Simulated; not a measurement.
## Changed inputs in constrained RPA: TiS2 (P-3m1)

Aim: hold the target of a cRPA run on TiS2 (P-3m1) and move one thing at a time.

Method: constrained RPA on LDA, plane waves, PAW.

The database entry behind the starting cell is an old determination (1949), so it need not match the best structure at ambient conditions.

## 1. Set-up

The structure is trigonal, space group P-3m1 (No. 164). The conventional cell has a = 3.412 Å, b = 3.412 Å, c = 5.695 Å, α = 90.00°, β = 90.00°, γ = 120.00°. Nearest to Ti lie 6 S at 2.43 Å. Nearest to S lie 3 Ti at 2.43 Å. Farther neighbours and most contacts between anions are not listed.

The cell and positions come from the Crystallography Open Database and are kept as given unless a step says otherwise. The program's search for lower electronic states was switched off, so nothing shows that the state found is the lowest. The default PAW set here is soft_2. Its files were made with PBE.

## 2. Base: Ti t2g + anion p, bands v6 to c3, 6×6×4 mesh, medium accuracy

Constrained RPA screens the interaction with every transition except those inside the target bands, which a later many-body model would treat itself.

The input, input.yaml:

```yaml
crystal:
  lattice:
    - [2.41264834, 0.0, -2.41264834]
    - [-2.41264834, 2.41264834, 0.0]
    - [3.28800978, 3.28800978, 3.28800978]
  atoms:
    - { symbol: Ti, position: [0.0, 0.0, 0.0] }
    - { symbol: S, position: [0.3333333333, 0.6666666667, 0.25] }
    - { symbol: S, position: [0.6666666667, 0.3333333333, 0.75] }
kpoints:
  mp_grid: { grid: [12, 12, 4] }
hamiltonian:
  xc: lda
scf:
  occupations: { method: gaussian, width: 0.08 }
  n_extra_bands: 19
  max_iter: 150
  lower_state_search: "off"
output:
  crpa:
    kmesh: [6, 6, 4]
    target_bands: [v6, c3]
    projections:
      - { species: Ti, l: d, shell: 3, orbitals: [dxz, dyz, dxy] }
      - { species: S, l: p, shell: 3 }
  local_orbitals:
    kmesh: [6, 6, 4]
    orbitals:
      - { species: Ti, l: d, shell: 3, orbitals: [dxz, dyz, dxy] }
      - { species: S, l: p, shell: 3 }
    window: { bands: [v6, c3] }
    seedname: lo
```

Started as:

```sh
$ dft run input.yaml --threads 8 --pin off --max-ram 14745MiB --backend cpu --events-out ev --progress --plain --runs-dir out
```

Numbers of over 12 decimals in the logs are rounded to 6 here.

What it wrote:

```text
scf.n_extra_bands = 19 over 12 filled bands (N_el = 24.0): the run solves 31 bands
Engine: dft, aarch64-unknown-linux-gnu
Pseudopotentials: kind: paw
Pseudopotential: Ti, paw, valence charge 12, recommended cutoff 420 eV (normal), Ti.paw
Pseudopotential: S, paw, valence charge 6, recommended cutoff 420 eV (normal), S.paw
Functional definition: SPW92
  exchange = slater_x
  correlation = pw_c
Crystal: 3 atoms, lattice volume = 57.417 Å³
Basis set: ecut = 420 eV, 1123 PW (Γ)
Bands: 31, of which v1, the nominal top of the filled ones, is band 12 counted from 1 (11 counted from 0)
Symmetry: 12 space group operations
Space group: P-3m1 (ITA 164), of the structure as read, at distance tolerance 3.9e-5 Å
k-points: 69 of 576
Non-local potential: Ti, projectors of the file, l = 0: 3, l = 1: 2, l = 2: 3, l = 3: 1
Non-local potential: S, projectors of the file, l = 0: 2, l = 1: 2, l = 2: 2
PAW form: soft (Blöchl's): semilocal exchange-correlation on the pseudo side does not see the compensation charge
PAW frozen core: Ti, regenerated for the run's functional, and the local potential with it (the file was generated under x = pbe(κ = 0.804, μ = 0.219515), c = pbe(β = 0.066725))
PAW frozen core: S, regenerated for the run's functional, and the local potential with it (the file was generated under x = pbe(κ = 0.804, μ = 0.219515), c = pbe(β = 0.066725))
PAW one-centre angular grid: Ti, 590 points (default); XC on 64 Gauss nodes
PAW one-centre angular grid: S, 110 points (default); XC on 64 Gauss nodes
Initial density: superposition of atomic densities (neutral atoms: chi_scale 0, normalization atom), corrected by the library's trained network
Initial wavefunctions: pseudopotential atomic-orbital guess
Functional: x = slater, c = lda
SCF iter   1: F=—  HF=-4193.412253 eV  |F-HF|=—  |Δ(HF+E_count)|=         —  Δρ=7.01e-3  dr2=4.26e-2  ethr=1.77e-3  ⟨swp⟩=5.0  Hψ=10076  notcnv=0  defer=421
preconditioner: auto → Kerker (q_TF=auto, 2.359 Å⁻¹)  [metal: Δε(μ)=0.047 eV  Ē_g=15.140 eV  σ=0.080 eV  W_gap=0.32  n_scr=10 (ndim 8)  ℏωp=19.6 eV  f_vac=0.009  D(μ)=0.76/eV (n_scr^D=2)]
SCF iter   2: F=—  HF=-4193.408851 eV  |F-HF|=—  |Δ(HF+E_count)|=   3.40e-3  Δρ=4.83e-3  dr2=2.26e-2  ethr=1.77e-4  ⟨swp⟩=1.0  Hψ=2691  notcnv=0  defer=533
SCF iter   3: F=—  HF=-4193.406130 eV  |F-HF|=—  |Δ(HF+E_count)|=   2.72e-3  Δρ=7.33e-4  dr2=3.65e-4  ethr=9.43e-5  ⟨swp⟩=1.0  Hψ=1187  notcnv=0  defer=533
SCF iter   4: F=—  HF=-4193.406065 eV  |F-HF|=—  |Δ(HF+E_count)|=   6.51e-5  Δρ=1.61e-4  dr2=2.51e-5  ethr=1.52e-6  ⟨swp⟩=2.0  Hψ=1692  notcnv=0  defer=533
SCF iter   5: F=—  HF=-4193.406063 eV  |F-HF|=—  |Δ(HF+E_count)|=   1.67e-6  Δρ=5.30e-5  dr2=7.03e-6  ethr=1.05e-7  ⟨swp⟩=2.0  Hψ=1735  notcnv=0  defer=533
[...]
cRPA screening: q 142/144 (q-point 86)
cRPA screening: q 144/144 (q-point 87)
SCF converged after 7 iterations
Free energy (F): -4193.406062 eV
Harris-Foulkes:  -4193.406062 eV  (|F-HF|=4.03e-8)
Internal energy: -4193.403856 eV  (E = F + TS)
E sigma→0 (E₀):  -4193.404959 eV
Entropy (-TS):   -0.002206 eV (-0.735 meV/atom)
Fermi energy:    7.549717 eV
--- Per-component energies (eV) ---
  E_band       = -217.373802
  E_kinetic    = 484.591086
  E_local      = -1574.427622  (includes V_loc(G=0)·N_el)
  E_nonlocal   = 68.672555
  E_hartree    = 640.783970
  E_xc         = -289.411140
  E_vxc        = -297.394297  (∫ρ·V_xc dr)
  E_paw        = -2135.143699  (= ΣΔE_a)
  E_vpaw       = -180.388725  (= ΣTr[D̂ρ^β])
  E_aug_tail   = 0.000115  (compensation charges beyond the density's cutoff)
  E_ewald      = -1389.101467
  E_core_change = 0.632345  (= ΣΔE_core)
  E_smearing   = -0.002206  (= −TS)
  E_closure    = 0.000000  (closes the sum)
  Σ components = -4193.406062   (vs F -4193.406062, Δ=0.00e0)
--- Band table (eV; the first three rows and the last of 69) ---
  k-point 0: bands = [... 8 lower, 4.8014, 7.5603, 7.6601, 7.6601, 7.9954, 7.9954, 8.3889, 11.0094, ... 15 higher]
  k-point 1: bands = [... 8 lower, 4.8237, 6.3588, 7.5675, 7.5675, 7.9866, 7.9866, 8.8403, 11.1634, ... 15 higher]
  k-point 2: bands = [... 8 lower, 4.8468, 5.0620, 7.4801, 7.4801, 7.9762, 7.9762, 9.0043, 11.3187, ... 15 higher]
  k-point 68: bands = [... 8 lower, 3.7310, 4.5153, 5.3845, 5.3845, 8.6640, 8.9630, 8.9630, 11.2080, ... 15 higher]
--- cRPA (band scheme, projected local orbitals): target bands 7..15 (1-based), 9 Wannier function(s), 6×6×4 mesh, 30 bands' worth read of 35 solved, ecut_chi 136.0 eV, v(q+G=0) probe_charge, pair densities all_electron ---
  bands read: the sum over 30 bands ends inside a degenerate multiplet in 2 slots, whose members it reads at an even weight; the widest, k=58: bands 30 to 31 (counted from 1) at 1/2 each
  χ-basis size per q: N_G = 204..221
  window electrons = 12.0000, filled by tetrahedron_uncorrected; constrained ε̄⁻¹(q = 0, 0) head = 0.221657; min gauge Gram eig = 0.4450
  Kanamori averages over each shell's own Wannier functions (sites counted from 0, functions from 1):
  Each shell's averages of U are screened by what lies outside the whole window alone: parameters of one model of all the shells.
    Site 0, 3D, 3 of 5 d orbitals (Wannier functions 1, 2, 3; wannier90's mr 2, 3, 5):
      screened: U = 4.4486 eV, U' = 3.5242 eV, J = 0.4564 eV
      screened, to within: U = 6.5e-3 eV, U' = 6.5e-3 eV, J = 6.2e-4 eV
      bare: V = 15.9585 eV, V' = 14.7856 eV, J = 0.5764 eV
    Site 1, 3P, 3 of 3 p orbitals (Wannier functions 4, 5, 6; wannier90's mr 1, 2, 3):
      screened: U = 3.8380 eV, U' = 2.9282 eV, J = 0.3686 eV
      screened, to within: U = 4.2e-3 eV, U' = 4.2e-3 eV, J = 5.4e-4 eV
      bare: V = 11.7095 eV, V' = 10.1959 eV, J = 0.5840 eV
    Site 2, 3P, 3 of 3 p orbitals (Wannier functions 7, 8, 9; wannier90's mr 1, 2, 3):
      screened: U = 3.8380 eV, U' = 2.9282 eV, J = 0.3686 eV
      screened, to within: U = 4.2e-3 eV, U' = 4.2e-3 eV, J = 5.4e-4 eV
      bare: V = 11.7095 eV, V' = 10.1959 eV, J = 0.5840 eV
  Hermiticity witness max|P − P†| over intra, direct and exchange elements: 6.22e-15 eV (screened), 1.56e-17 eV (bare)
  Reality witness max|Im| over intra, direct and exchange elements: 4.45e-13 eV (screened), 9.40e-13 eV (bare)
```

Wall time 10 min (8 threads of Arm Neoverse V1, shared host); peak memory 0.75 GiB; 75 min of CPU time.

Numbers from this step:

| Item | Value |
| --- | --- |
| U | 4.449 eV |
| U prime (inter-orbital) | 3.524 eV |
| J | 0.4564 eV |
| bare V | 15.96 eV |
| bare J | 0.5764 eV |
| stated bound on U | 0.006420 eV |
| U over bare V | 0.2788 |
| electrons in the window | 12.00 |
| head of the constrained inverse dielectric matrix | 0.2217 |
| least eigenvalue of the projection's overlap | 0.4450 |
| target functions | 9 |
| bands in the sums | 30 |
| r.m.s. miss of the model bands | 0.007989 eV |
| width of the target bands | 7.399 eV |
| weight of the projected orbitals in the window | 0.9541 |

On the Ti t2g shell, screening brings the on-site interaction from 16.0 eV down to U = 4.45 eV.

## 3. Changed: 6×6×2 mesh

input.yaml, the sections that differ from step 2:

```yaml
output:
  crpa:
    kmesh: [6, 6, 2]
    target_bands: [v6, c3]
    projections:
      - { species: Ti, l: d, shell: 3, orbitals: [dxz, dyz, dxy] }
      - { species: S, l: p, shell: 3 }
# crystal, kpoints, hamiltonian, scf: as in step 2
```

What it wrote:

```text
[...]
Crystal: 3 atoms, lattice volume = 57.417 Å³
Basis set: ecut = 420 eV, 1123 PW (Γ)
Bands: 31, of which v1, the nominal top of the filled ones, is band 12 counted from 1 (11 counted from 0)
[... 1 set-up line as in the run before ...]
[...]
k-points: 69 of 576
[...]
SCF iter   1: F=—  HF=-4193.412253 eV  |F-HF|=—  |Δ(HF+E_count)|=         —  Δρ=7.01e-3  dr2=4.26e-2  ethr=1.77e-3  ⟨swp⟩=5.0  Hψ=10076  notcnv=0  defer=421
[...]
SCF iter   7: F=-4193.406062 eV  HF=-4193.406062 eV  |F-HF|=4.03e-8  |Δ(HF+E_count)|=   2.08e-7  Δρ=5.75e-6  dr2=5.04e-8  ethr=4.17e-10  ⟨swp⟩=6.9  Hψ=10430  notcnv=0
SCF 1 converged in 7 iterations: F = -4193.406062 eV  dr2 = 5.04e-8
[...]
NSCF: frozen V_eff on 14 k-points
[...]
cRPA screening: q 1/72
cRPA screening: q 2/72
cRPA screening: q 3/72
cRPA screening: q 5/72 (q-point 4)
cRPA screening: q 7/72 (q-point 5)
[...]
k-point 2: bands = [... 8 lower, 4.8468, 5.0620, 7.4801, 7.4801, 7.9762, 7.9762, 9.0043, 11.3187, ... 15 higher]
  k-point 68: bands = [... 8 lower, 3.7310, 4.5153, 5.3845, 5.3845, 8.6640, 8.9630, 8.9630, 11.2080, ... 15 higher]
[...]
χ-basis size per q: N_G = 204..214
[...]
Site 0, 3D, 3 of 5 d orbitals (Wannier functions 1, 2, 3; wannier90's mr 2, 3, 5):
      screened: U = 4.4410 eV, U' = 3.5172 eV, J = 0.4561 eV
      screened, to within: U = 6.6e-3 eV, U' = 6.6e-3 eV, J = 6.4e-4 eV
      bare: V = 15.9582 eV, V' = 14.7862 eV, J = 0.5759 eV
    Site 1, 3P, 3 of 3 p orbitals (Wannier functions 4, 5, 6; wannier90's mr 1, 2, 3):
      screened: U = 3.8332 eV, U' = 2.9232 eV, J = 0.3685 eV
      screened, to within: U = 4.4e-3 eV, U' = 4.4e-3 eV, J = 5.7e-4 eV
      bare: V = 11.7256 eV, V' = 10.2115 eV, J = 0.5839 eV
    Site 2, 3P, 3 of 3 p orbitals (Wannier functions 7, 8, 9; wannier90's mr 1, 2, 3):
      screened: U = 3.8332 eV, U' = 2.9232 eV, J = 0.3685 eV
      screened, to within: U = 4.4e-3 eV, U' = 4.4e-3 eV, J = 5.7e-4 eV
      bare: V = 11.7256 eV, V' = 10.2115 eV, J = 0.5839 eV
[...]
[key lines of the parts left out:]
SCF converged after 7 iterations
Free energy (F): -4193.406062 eV
Fermi energy:    7.549717 eV
```

The job ended after 2.6 min (8 threads; peak memory 0.65 GiB).

Numbers from this step:

| Property | Result |
| --- | --- |
| U | 4.441 eV |
| U prime (inter-orbital) | 3.517 eV |
| J | 0.4561 eV |
| bare V | 15.96 eV |
| bare J | 0.5759 eV |
| stated bound on U | 0.006555 eV |
| U over bare V | 0.2783 |
| electrons in the window | 12.00 |
| head of the constrained inverse dielectric matrix | 0.2213 |
| least eigenvalue of the projection's overlap | 0.4450 |
| target functions | 9 |
| bands in the sums | 30 |
| width of the target bands | 7.399 eV |
| weight of the projected orbitals in the window | 0.9541 |

On the Ti t2g shell, screening brings the on-site interaction from 16.0 eV down to U = 4.44 eV.

## 4. Changed: sums without a band count

Edit input.yaml of step 3 so:

```diff
@@ -20,3 +20,3 @@
   crpa:
-    kmesh: [6, 6, 2]
+    kmesh: [6, 6, 4]
     target_bands: [v6, c3]
@@ -25 +25,2 @@
       - { species: S, l: p, shell: 3 }
+    accuracy: sum_over_states
```

What it wrote:

```text
Error: 2 input errors — fix all and re-run
  1. invalid value for `output.crpa.n_empty_bands`: is left out, and the sums over bands alone (accuracy: sum_over_states under output.crpa) have no default for it, since their result follows it; type one, or take accuracy: low, medium or high under output.crpa
  2. invalid value for `output.crpa.ecut_chi`: is left out, and the sums over bands alone (accuracy: sum_over_states under output.crpa) have no default for it, since their result follows it; type one, or take accuracy: low, medium or high under output.crpa
```

Wall time 0.1 s (8 threads); peak memory 0.09 GiB.

The program refused the input before any cycle.

The program's message: “Error: 2 input errors — fix all and re-run”

The fault put into this input: sums without a band count.

## 5. Changed: PBE

This step: constrained RPA on PBE, plane waves, PAW.

Edit input.yaml of step 4 so:

```diff
@@ -12,3 +12,3 @@
 hamiltonian:
-  xc: lda
+  xc: pbe
 scf:
@@ -25,2 +25 @@
       - { species: S, l: p, shell: 3 }
-    accuracy: sum_over_states
```

What it wrote:

```text
[...]
Crystal: 3 atoms, lattice volume = 57.417 Å³
Basis set: ecut = 420 eV, 1123 PW (Γ)
Bands: 31, of which v1, the nominal top of the filled ones, is band 12 counted from 1 (11 counted from 0)
[... 1 set-up line as in the run before ...]
[...]
k-points: 69 of 576
[...]
screened: U = 3.8860 eV, U' = 2.9694 eV, J = 0.3715 eV
      screened, to within: U = 4.3e-3 eV, U' = 4.3e-3 eV, J = 5.4e-4 eV
      bare: V = 11.7430 eV, V' = 10.2196 eV, J = 0.5887 eV
    Site 2, 3P, 3 of 3 p orbitals (Wannier functions 7, 8, 9; wannier90's mr 1, 2, 3):
      screened: U = 3.8860 eV, U' = 2.9694 eV, J = 0.3715 eV
      screened, to within: U = 4.3e-3 eV, U' = 4.3e-3 eV, J = 5.4e-4 eV
      bare: V = 11.7430 eV, V' = 10.2196 eV, J = 0.5887 eV
[...]
[key lines of the parts left out:]
SCF converged after 6 iterations
Free energy (F): -4307.665377 eV
Fermi energy:    7.808452 eV
```

Elapsed: 10 min, on 8 threads; peak memory 0.72 GiB.

This step gave:

* U: 4.501 eV
* U prime (inter-orbital): 3.569 eV
* J: 0.4594 eV
* bare V: 16.03 eV
* bare J: 0.5790 eV
* stated bound on U: 0.006425 eV
* U over bare V: 0.2809
* electrons in the window: 12.00
* head of the constrained inverse dielectric matrix: 0.2250
* least eigenvalue of the projection's overlap: 0.4440
* target functions: 9
* bands in the sums: 30
* width of the target bands: 7.382 eV
* weight of the projected orbitals in the window: 0.9549

On the Ti t2g shell, screening brings the on-site interaction from 16.0 eV down to U = 4.50 eV.

## 6. Side by side

Times are wall times on 8 threads of Arm Neoverse V1, shared host, good to a factor of about two.

```tsv
run	bare V (eV)	U (eV)	J (eV)	bound on U (eV)	width (eV)	time
target window	15.96	4.449	0.456	0.0064	7.40	10 min
6×6×2 mesh	15.96	4.441	0.456	0.0066	7.40	2.6 min
PBE	16.03	4.501	0.459	0.0064	7.38	10 min
```

## 7. Results

| Quantity | Value |
| --- | --- |
| target window | U 4.45 eV, J 0.46 eV |
| 6×6×2 mesh | U 4.44 eV, J 0.46 eV |
| PBE | U 4.50 eV, J 0.46 eV |

What this shows: 6×6×2 mesh moves U by −0.01 eV (within the solver's bounds, for the mean over orbitals) at 0.25 times the time. PBE moves U by +0.05 eV. The printed bound covers the solver alone, not the mesh, and no denser mesh than the base was run. The parent state is non-magnetic and the interaction static (zero frequency); U depends on the window and the orbitals, so it belongs to this model alone. A window that holds the anion p bands defines a model with explicit ligands; its U belongs to that model and is not the U of DFT+U.

[Paths, hosts, dates, memory and timing lines, banners, echoed tables and standing remarks are left out of the program output.]

[Logs are printed without paths, hosts, clocks, repeated set-up lines and the standing remarks that a program may print on its own settings, such as how far it seeks lower states.]

[Runs of the session that timed out or met a known fault of the program may be left out.]

[Hosts, paths, dates, database ids (printed as entryN), source tags and the programs' standing remarks are cut or masked in the printed files.]
